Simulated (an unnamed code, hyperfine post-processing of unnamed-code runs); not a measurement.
# EuF2: working out a paramagnetic 19F shift

A spin-polarised calculation (DFT, PBEsol+U, plane-wave PAW, default files (PAW set soft_2), collinear spin, scalar-relativistic; the unnamed code) with all Eu moments parallel (S = 3.5 each) puts a spin density ρ↑ − ρ↓ of -0.07744 e/Å³, counted along the moments, at one F nucleus (bonded to 4 Eu at 2.51 Å). Take g = 2, spin-only moments and Θ = 0 K (a pure Curie law); γ/2π of 19F is 40.0776 MHz/T.

**Task.** Find the contact field, the hyperfine constant and the contact shift at 340 K and 270 K, supposing that the crystal is a paramagnet with these local moments at both.

1. A spin density ρ_s carries a moment density μB ρ_s, and the contact field is B_c = (2μ₀/3) μB ρ_s. For 1 e/Å³ that is 7.769 T, so B_c = -0.6016 T.

2. With H = A S·I summed over the ions, A = γB_c/(2πS) = 40.0776 × −0.6016 / 3.5 = -6.89 MHz.

3. In a field B0 the paramagnet reaches only a fraction of saturation, M/M_sat = g μB (S + 1) B0 / [3 k_B (T − Θ)]. At 340 K this is 5.9269e-03 per tesla, or 5.57 % at 9.4 T.

4. The shift is that fraction of B_c over B0, so B0 drops out: δ = -0.6016 × 5.9269e-03 × 10⁶ = -3570 ppm at 340 K.

5. At 270 K it scales by (340 − Θ)/(270 − Θ) = 1.259, to -4490 ppm.

6. The sign says that the spin at the nucleus is opposite to the Eu moments. The valence electrons alone give -0.891 T; the rest is the cores' response, which is the less certain part. Orbital and pseudocontact parts are not included.

The run (unnamed code, SCF and fields at the nuclei, PBEsol+U, spin-polarised, EuF2, 6 atoms, k-mesh 7×7×7, cutoff 420 eV) took 15 s on 4 threads of Arm Neoverse V1, shared host.

[Hosts, paths, dates, database ids (printed as entryN), source tags and the programs' standing remarks are cut or masked in the printed files.]
